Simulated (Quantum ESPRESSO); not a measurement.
**Moments of MnH2O2 from a parallel start**

Aim: the moments that MnH2O2 holds when they start parallel.

Method: PBE; plane waves with SSSP 1.3 efficiency PBE potentials, no spin-orbit coupling, in Quantum ESPRESSO 7.5.

### 1. Set-up

The structure is monoclinic, space group Cm (No. 8). Conventional cell: a = 5.741 Å, b = 3.317 Å, c = 4.626 Å, α = 90.00°, β = 90.11°, γ = 90.00°. Nearest to Mn lie 6 O at 2.19 to 2.20 Å. Nearest to H lie 1 O at 0.97 Å. O has 1 H at 0.97 Å and 3 Mn at 2.19 to 2.20 Å nearest. Nearest to O lie 1 H at 0.97 Å and 3 Mn at 2.19 to 2.20 Å. Farther neighbours and most contacts between anions are not listed.

The cell comes from Materials Project 2023-11-01, a database of computed structures, and need not be the stable phase.

### 2. Run 1 (ferro +)

The signs are those of the starting moments on the seeded atoms, the atoms that are given a moment.

pw.in reads:

```
&CONTROL
  calculation = 'scf'
  prefix = 'pwscf'
  outdir = './tmp'
  pseudo_dir = './pseudo'
  disk_io = 'nowf'
/
&SYSTEM
  ibrav = 0
  celldm(1) = 8
  nat = 5
  ntyp = 3
  ecutwfc = 65
  ecutrho = 780
  nbnd = 25
  occupations = 'smearing'
  smearing = 'fd'
  degauss = 0.00999582
  nspin = 2
  starting_magnetization(1) = 0.3
  starting_magnetization(2) = 0
  starting_magnetization(3) = 0
/
&ELECTRONS
  conv_thr = 1d-08
  electron_maxstep = 150
  mixing_beta = 0.5
  mixing_ndim = 12
/
ATOMIC_SPECIES
Mn     54.9380 mn_pbe_v1.5.uspp.F.UPF
H       1.0080 H.pbe-rrkjus_psl.1.0.0.UPF
O      15.9990 O.pbe-n-kjpaw_psl.0.1.UPF
CELL_PARAMETERS alat
   0.6780706898502   -0.3917843102762    0.0000000000000
   0.6780706898502    0.3917843102762    0.0000000000000
  -0.0020474211241    0.0000000000000    1.0928494581251
ATOMIC_POSITIONS crystal
Mn      0.9128978200    0.9128978200    0.0222572600
H       0.5786856700    0.5786856700    0.4629003400
H       0.2443374900    0.2443374900    0.5811325400
O       0.5792587300    0.5792587300    0.2538718900
O       0.2454061000    0.2454061000    0.7902339700
K_POINTS automatic
8 8 8 0 0 0
```

Launch:

```console
> OMP_NUM_THREADS=1 mpirun -n 4 pw.x -nk 4 -in pw.in > pw.out
```

Log:

```text
Program PWSCF v.7.5 starts

     file O.pbe-n-kjpaw_psl.0.1.UPF: wavefunction(s)  2P renormalized
     Message from routine setup:
     using ibrav=0 with symmetry is DISCOURAGED, use correct ibrav instead

     K-points division:     npool     =       4
     Subspace diagonalization in iterative solution of the eigenvalue problem:

     G-vector sticks info
     --------------------
     sticks:   dense  smooth     PW     G-vecs:    dense   smooth      PW
     Sum        2107     703    211               109283    21005    3661

     Using Slab Decomposition

     bravais-lattice index     =            0
     lattice parameter (alat)  =       8.0000  a.u.
     unit-cell volume          =     297.2914 (a.u.)^3
     number of atoms/cell      =            5
     number of atomic types    =            3
     number of electrons       =        29.00
     number of Kohn-Sham states=           25
     kinetic-energy cutoff     =      65.0000  Ry
     charge density cutoff     =     780.0000  Ry
     scf convergence threshold =      1.0E-08
     mixing beta               =       0.5000
     number of iterations used =           12  plain     mixing
     Exchange-correlation= SLA  PW   PBX  PBC
                           (   1   4   3   4   0   0   0)

     celldm(1)=   8.000000  celldm(2)=   0.000000  celldm(3)=   0.000000
     celldm(4)=   0.000000  celldm(5)=   0.000000  celldm(6)=   0.000000

     crystal axes: (cart. coord. in units of alat)
               a(1) = (   0.678071  -0.391784   0.000000 )
               a(2) = (   0.678071   0.391784   0.000000 )
               a(3) = (  -0.002047   0.000000   1.092849 )

     reciprocal axes: (cart. coord. in units 2 pi/alat)
               b(1) = (  0.737386 -1.276212  0.001381 )
               b(2) = (  0.737386  1.276212  0.001381 )
               b(3) = ( -0.000000  0.000000  0.915039 )

     PseudoPot. # 1 for Mn read from file:
     mn_pbe_v1.5.uspp.F.UPF
     Pseudo is Ultrasoft + core correction, Zval = 15.0
     Generated by new atomic code, or converted to UPF format
     Using radial grid of  859 points,  6 beta functions with:
                l(1) =   0
                l(2) =   0
                l(3) =   1
                l(4) =   1
                l(5) =   2
                l(6) =   2
     Q(r) pseudized with  8 coefficients,  rinner =    0.950   0.950   0.950
                                                       0.950   0.950

     PseudoPot. # 2 for H  read from file:
     H.pbe-rrkjus_psl.1.0.0.UPF
     Pseudo is Ultrasoft, Zval =  1.0
     Generated using "atomic" code by A. Dal Corso  v.5.1
     Using radial grid of  929 points,  2 beta functions with:
                l(1) =   0
                l(2) =   0
     Q(r) pseudized with 0 coefficients

     PseudoPot. # 3 for O  read from file:
     O.pbe-n-kjpaw_psl.0.1.UPF
     Pseudo is Projector augmented-wave + core cor, Zval =  6.0
     Generated using "atomic" code by A. Dal Corso  v.5.0.99 svn rev. 10869
     Shape of augmentation charge: BESSEL
     Using radial grid of 1095 points,  4 beta functions with:
                l(1) =   0
                l(2) =   0
                l(3) =   1
                l(4) =   1
     Q(r) pseudized with 0 coefficients

     atomic species   valence    mass     pseudopotential
     Mn               15.00    54.93800     Mn( 1.00)
     H                 1.00     1.00800     H ( 1.00)
     O                 6.00    15.99900     O ( 1.00)

     Starting magnetic structure
     atomic species   magnetization
     Mn              0.300
     H               0.000
     O               0.000

      2 Sym. Ops. (no inversion) found

   Cartesian axes

     site n.     atom                  positions (alat units)
         1        Mn     tau(   1) = (   1.2379729  -0.0000000   0.0243238  )
         2        H      tau(   2) = (   0.7838318  -0.0000000   0.5058804  )
         3        H      tau(   3) = (   0.3301664  -0.0000000   0.6350904  )
         4        O      tau(   4) = (   0.7850370  -0.0000000   0.2774438  )
         5        O      tau(   5) = (   0.3311874   0.0000000   0.8636068  )

     number of k points=   150  Fermi-Dirac smearing, width (Ry)=  0.0100

     Number of k-points >= 100: set verbosity='high' to print them.

     Dense  grid:   109283 G-vectors     FFT dimensions: (  60,  60,  80)

     Smooth grid:    21005 G-vectors     FFT dimensions: (  36,  36,  45)

     Check: negative core charge=   -0.000010
     Generating pointlists ...
     new r_m :   0.2136 (alat units)  1.7086 (a.u.) for type    1
     new r_m :   0.0942 (alat units)  0.7539 (a.u.) for type    2
     new r_m :   0.0942 (alat units)  0.7539 (a.u.) for type    3

     Initial potential from superposition of free atoms

     starting charge      28.4999, renormalised to      29.0000
     Starting wfcs are   23 randomized atomic wfcs +    2 random wfcs
     Checking if some PAW data can be deallocated...

     Self-consistent Calculation

     iteration #  1     ecut=    65.00 Ry     beta= 0.50
     Davidson diagonalization with overlap
     ethr =  1.00E-02,  avg # of iterations =  5.3

     total energy              =    -296.72583898 Ry
     estimated scf accuracy    <       0.69972057 Ry

     total magnetization       =     4.95 Bohr mag/cell
     absolute magnetization    =     4.95 Bohr mag/cell

     iteration #  2     ecut=    65.00 Ry     beta= 0.50
     Davidson diagonalization with overlap
     ethr =  2.41E-03,  avg # of iterations =  2.0

     total energy              =    -296.90271301 Ry
     estimated scf accuracy    <       0.42021234 Ry

     total magnetization       =     4.88 Bohr mag/cell
     absolute magnetization    =     4.88 Bohr mag/cell

     iteration #  3     ecut=    65.00 Ry     beta= 0.50
     Davidson diagonalization with overlap
     ethr =  1.45E-03,  avg # of iterations =  1.7

     negative rho (up, down):  0.000E+00 5.354E-05

     total energy              =    -296.99246711 Ry
     estimated scf accuracy    <       0.01593322 Ry

     total magnetization       =     5.00 Bohr mag/cell
     absolute magnetization    =     5.00 Bohr mag/cell

     [... further iterations left out ...]

     iteration #  6     ecut=    65.00 Ry     beta= 0.50
     Davidson diagonalization with overlap
     ethr =  2.91E-07,  avg # of iterations =  2.2

     negative rho (up, down):  0.000E+00 2.564E-04

     total energy              =    -296.99502830 Ry
     estimated scf accuracy    <       0.00000663 Ry

     total magnetization       =     5.00 Bohr mag/cell
     absolute magnetization    =     5.00 Bohr mag/cell

     iteration #  7     ecut=    65.00 Ry     beta= 0.50
     Davidson diagonalization with overlap
     ethr =  2.29E-08,  avg # of iterations =  2.0

     negative rho (up, down):  0.000E+00 2.602E-04

     total energy              =    -296.99503108 Ry
     estimated scf accuracy    <       0.00000071 Ry

     total magnetization       =     5.00 Bohr mag/cell
     absolute magnetization    =     5.00 Bohr mag/cell

     iteration #  8     ecut=    65.00 Ry     beta= 0.50
     Davidson diagonalization with overlap
     ethr =  2.43E-09,  avg # of iterations =  2.0

     negative rho (up, down):  0.000E+00 2.601E-04

     total energy              =    -296.99503144 Ry
     estimated scf accuracy    <       0.00000007 Ry

     total magnetization       =     5.00 Bohr mag/cell
     absolute magnetization    =     5.00 Bohr mag/cell

     iteration #  9     ecut=    65.00 Ry     beta= 0.50
     Davidson diagonalization with overlap
     ethr =  2.58E-10,  avg # of iterations =  2.0

     negative rho (up, down):  0.000E+00 2.598E-04

     Magnetic moment per site  (integrated on atomic sphere of radius R)
     atom   1 (R=0.214)  charge= 12.5228  magn=  4.1975
     atom   2 (R=0.094)  charge=  0.3994  magn=  0.0044
     atom   3 (R=0.094)  charge=  0.3999  magn=  0.0044
     atom   4 (R=0.094)  charge=  1.8921  magn=  0.0457
     atom   5 (R=0.094)  charge=  1.8917  magn=  0.0456

     End of self-consistent calculation

     Number of k-points >= 100: set verbosity='high' to print the bands.

     the Fermi energy is     8.2492 ev

!    total energy              =    -296.99503148 Ry
     estimated scf accuracy    <          9.3E-09 Ry
     smearing contrib. (-TS)   =      -0.00022843 Ry
     internal energy E=F+TS    =    -296.99480305 Ry

     The total energy is F=E-TS. E is the sum of the following terms:
     one-electron contribution =    -176.59567589 Ry
     hartree contribution      =     100.28861069 Ry
     xc contribution           =     -43.21768443 Ry
     ewald contribution        =    -158.45308774 Ry
     one-center paw contrib.   =     -19.01696568 Ry

     total magnetization       =     5.00 Bohr mag/cell
     absolute magnetization    =     5.00 Bohr mag/cell

     convergence has been achieved in   9 iterations

=------------------------------------------------------------------------------=
   JOB DONE.
=------------------------------------------------------------------------------=
```

Wall time 83 s (4 MPI ranks of Intel Xeon Platinum 8259CL at 2.50GHz (Skylake/Cascade Lake), shared host); peak memory 0.98 GiB; 5.5 min of CPU time.

Spin moment in the atom's sphere by atom:

```csv
atom,spin moment in the atom's sphere (μB)
Mn1,4.20
H2,0.00
H3,0.00
O4,0.05
O5,0.05
```

Read from the output:

| Property | Result |
| --- | --- |
| smearing term TS | 0.003108 eV |
| magnetization | 4.999 μB |
| absolute magnetization | 4.999 μB |
| final state | ferromagnetic |

### 3. Run 2, typed as no spin polarisation

pw.in, as its differences from that of step 2:

```diff
@@ -14,3 +14,3 @@
   ecutrho = 780
-  nbnd = 25
+  nbnd = 23
   occupations = 'smearing'
@@ -18,6 +18,2 @@
   degauss = 0.00999582
-  nspin = 2
-  starting_magnetization(1) = 0.3
-  starting_magnetization(2) = 0
-  starting_magnetization(3) = 0
 /
```

Log:

```text
[banner, memory and clock lines left out]
Program PWSCF v.7.5 starts

     file O.pbe-n-kjpaw_psl.0.1.UPF: wavefunction(s)  2P renormalized
     Message from routine setup:
     using ibrav=0 with symmetry is DISCOURAGED, use correct ibrav instead

     bravais-lattice index     =            0
     lattice parameter (alat)  =       8.0000  a.u.
     unit-cell volume          =     297.2914 (a.u.)^3
     number of atoms/cell      =            5
     number of atomic types    =            3
     number of electrons       =        29.00
     number of Kohn-Sham states=           23
     kinetic-energy cutoff     =      65.0000  Ry
     charge density cutoff     =     780.0000  Ry
     scf convergence threshold =      1.0E-08
     mixing beta               =       0.5000
     number of iterations used =           12  plain     mixing
     Exchange-correlation= SLA  PW   PBX  PBC
                           (   1   4   3   4   0   0   0)

     celldm(1)=   8.000000  celldm(2)=   0.000000  celldm(3)=   0.000000
     celldm(4)=   0.000000  celldm(5)=   0.000000  celldm(6)=   0.000000

     crystal axes: (cart. coord. in units of alat)
               a(1) = (   0.678071  -0.391784   0.000000 )
               a(2) = (   0.678071   0.391784   0.000000 )
               a(3) = (  -0.002047   0.000000   1.092849 )

     reciprocal axes: (cart. coord. in units 2 pi/alat)
               b(1) = (  0.737386 -1.276212  0.001381 )
               b(2) = (  0.737386  1.276212  0.001381 )
               b(3) = ( -0.000000  0.000000  0.915039 )

     PseudoPot. # 1 for Mn read from file:
     mn_pbe_v1.5.uspp.F.UPF
     Pseudo is Ultrasoft + core correction, Zval = 15.0

     PseudoPot. # 2 for H  read from file:
     H.pbe-rrkjus_psl.1.0.0.UPF
     Pseudo is Ultrasoft, Zval =  1.0

     PseudoPot. # 3 for O  read from file:
     O.pbe-n-kjpaw_psl.0.1.UPF
     Pseudo is Projector augmented-wave + core cor, Zval =  6.0

     atomic species   valence    mass     pseudopotential
     Mn               15.00    54.93800     Mn( 1.00)
     H                 1.00     1.00800     H ( 1.00)
     O                 6.00    15.99900     O ( 1.00)

      2 Sym. Ops. (no inversion) found

   Cartesian axes

     site n.     atom                  positions (alat units)
         1        Mn     tau(   1) = (   1.2379729  -0.0000000   0.0243238  )
         2        H      tau(   2) = (   0.7838318  -0.0000000   0.5058804  )
         3        H      tau(   3) = (   0.3301664  -0.0000000   0.6350904  )
         4        O      tau(   4) = (   0.7850370  -0.0000000   0.2774438  )
         5        O      tau(   5) = (   0.3311874   0.0000000   0.8636068  )

     number of k points=   150  Fermi-Dirac smearing, width (Ry)=  0.0100

     Number of k-points >= 100: set verbosity='high' to print them.

     Dense  grid:   109283 G-vectors     FFT dimensions: (  60,  60,  80)

     Smooth grid:    21005 G-vectors     FFT dimensions: (  36,  36,  45)

     Check: negative core charge=   -0.000010

     Initial potential from superposition of free atoms

     starting charge      28.4999, renormalised to      29.0000
     Starting wfcs are   23 randomized atomic wfcs
     Checking if some PAW data can be deallocated...

     Self-consistent Calculation

     iteration #  1     ecut=    65.00 Ry     beta= 0.50
     Davidson diagonalization with overlap
     ethr =  1.00E-02,  avg # of iterations =  4.4

     total energy              =    -296.40528375 Ry
     estimated scf accuracy    <       0.94300501 Ry

     iteration #  2     ecut=    65.00 Ry     beta= 0.50
     Davidson diagonalization with overlap
     ethr =  3.25E-03,  avg # of iterations =  2.1

     total energy              =    -295.70243758 Ry
     estimated scf accuracy    <       7.55913567 Ry

     [... further iterations left out ...]

     iteration # 10     ecut=    65.00 Ry     beta= 0.50
     Davidson diagonalization with overlap
     ethr =  1.92E-09,  avg # of iterations =  2.1

     total energy              =    -296.83335203 Ry
     estimated scf accuracy    <       0.00000008 Ry

     iteration # 11     ecut=    65.00 Ry     beta= 0.50
     Davidson diagonalization with overlap
     ethr =  2.64E-10,  avg # of iterations =  2.0

     End of self-consistent calculation

     Number of k-points >= 100: set verbosity='high' to print the bands.

     the Fermi energy is     7.7836 ev

!    total energy              =    -296.83335205 Ry
     estimated scf accuracy    <          8.2E-09 Ry
     smearing contrib. (-TS)   =      -0.02311834 Ry
     internal energy E=F+TS    =    -296.81023371 Ry

     The total energy is F=E-TS. E is the sum of the following terms:
     one-electron contribution =    -176.35507845 Ry
     hartree contribution      =      99.70108420 Ry
     xc contribution           =     -42.68706111 Ry
     ewald contribution        =    -158.45308774 Ry
     one-center paw contrib.   =     -19.01609061 Ry

     convergence has been achieved in  11 iterations
```

The job ended after 46 s (4 MPI ranks; peak memory 0.88 GiB).

Read from the output:

```yaml
smearing_term_ts: 0.3145 eV
final_state: non-magnetic (no spin polarisation)
```

### 4. A faulty input

One input was spoiled on purpose, to see how the program answers.

pw.in reads:

```
&CONTROL
  calculation = 'scf'
  prefix = 'pwscf'
  outdir = './tmp'
  pseudo_dir = './pseudo'
  disk_io = 'nowf'
/
&SYSTEM
  ibrav = 0
  nat = 5
  ntyp = 3
  lda_plus_u = .true.
  Hubbard_U(1) = 4.0
  ecutwfc = 65
  ecutrho = 780
  nbnd = 25
  occupations = 'smearing'
  smearing = 'fd'
  degauss = 0.00999582
  nspin = 2
  starting_magnetization(1) = 0.3
  starting_magnetization(2) = 0
  starting_magnetization(3) = 0
/
&ELECTRONS
  conv_thr = 1d-08
  electron_maxstep = 75
  mixing_beta = 0.5
  mixing_ndim = 12
/
ATOMIC_SPECIES
Mn     54.9380 mn_pbe_v1.5.uspp.F.UPF
H       1.0080 H.pbe-rrkjus_psl.1.0.0.UPF
O      15.9990 O.pbe-n-kjpaw_psl.0.1.UPF
CELL_PARAMETERS angstrom
   2.8705564516   -1.6585866287    0.0000000000
   2.8705564516    1.6585866287    0.0000000000
  -0.0086675888    0.0000000000    4.6264882255
ATOMIC_POSITIONS crystal
Mn      0.9128978200    0.9128978200    0.0222572600
H       0.5786856700    0.5786856700    0.4629003400
H       0.2443374900    0.2443374900    0.5811325400
O       0.5792587300    0.5792587300    0.2538718900
O       0.2454061000    0.2454061000    0.7902339700
K_POINTS automatic
8 8 8 0 0 0
```

Log:

```text
     [... lines left out ...]
Program PWSCF v.7.5 starts
     [... lines left out ...]
     Error in routine  system_checkin (1):
     DFT+Hubbard input syntax has changed since v7.1
 %%%%%%%%%%%%%%%%%%%%%%%%%%%%%%%%%%%%%%%%%%%%%%%%%%%%%%%%%%%%%%%%%%%%%%%%%%%%%%
     stopping ...
```

Wall time 0.69 s (4 MPI ranks); peak memory 0.05 GiB.

The input was rejected at the start.

The program's message: “system_checkin (1): DFT+Hubbard input syntax has changed since v7.1”

The fault put into the input: the old Hubbard keywords.

### 5. The states side by side

An order is kept where moments of 0.15 μB or more survive with the typed signs; meshes match where a doubled cell samples the same k points as the first cell.

Orders:

```
               start    final state  typed order kept  energy over the lowest (meV a seeded atom)  largest site moment (μB)  net moment (μB a cell of the first run)  mesh matched  CPU time (s)
             ferro +  ferromagnetic               yes                                           0                     4.198                                    4.999           yes         329.9
no spin polarisation   non-magnetic                 -                                        2200                         0                                        0           yes         182.4
```

### 6. Summary of results

| Quantity | Value |
| --- | --- |
| state found | ferromagnetic (from ferro +) |
| largest site moment | 4.20 μB |
| state without moments | 2200 meV a seeded atom higher |

No opposed start was run, so this says nothing of the order that the crystal takes. Energies are free energies at an electronic temperature of 1580 K, which lowers moments and differences where the moments are itinerant. No Hubbard term acts here. In such compounds local and semilocal functionals without one often delocalise the d electrons, and can shrink or lose moments and miss the size, sign and order of the couplings.

[Logs and program files are shortened in this print: banners, set-up blocks, solver, clock and traceback lines can be left out without a mark of their own.]

[Logs are printed without paths, hosts, clocks, repeated set-up lines and the standing remarks that a program may print on its own settings, such as how far it seeks lower states.]

[Hosts, paths, dates, database ids (printed as entryN), source tags and the programs' standing remarks are cut or masked in the printed files.]

[Where a cell is said to come from a database of computed structures, the database is the Materials Project.]
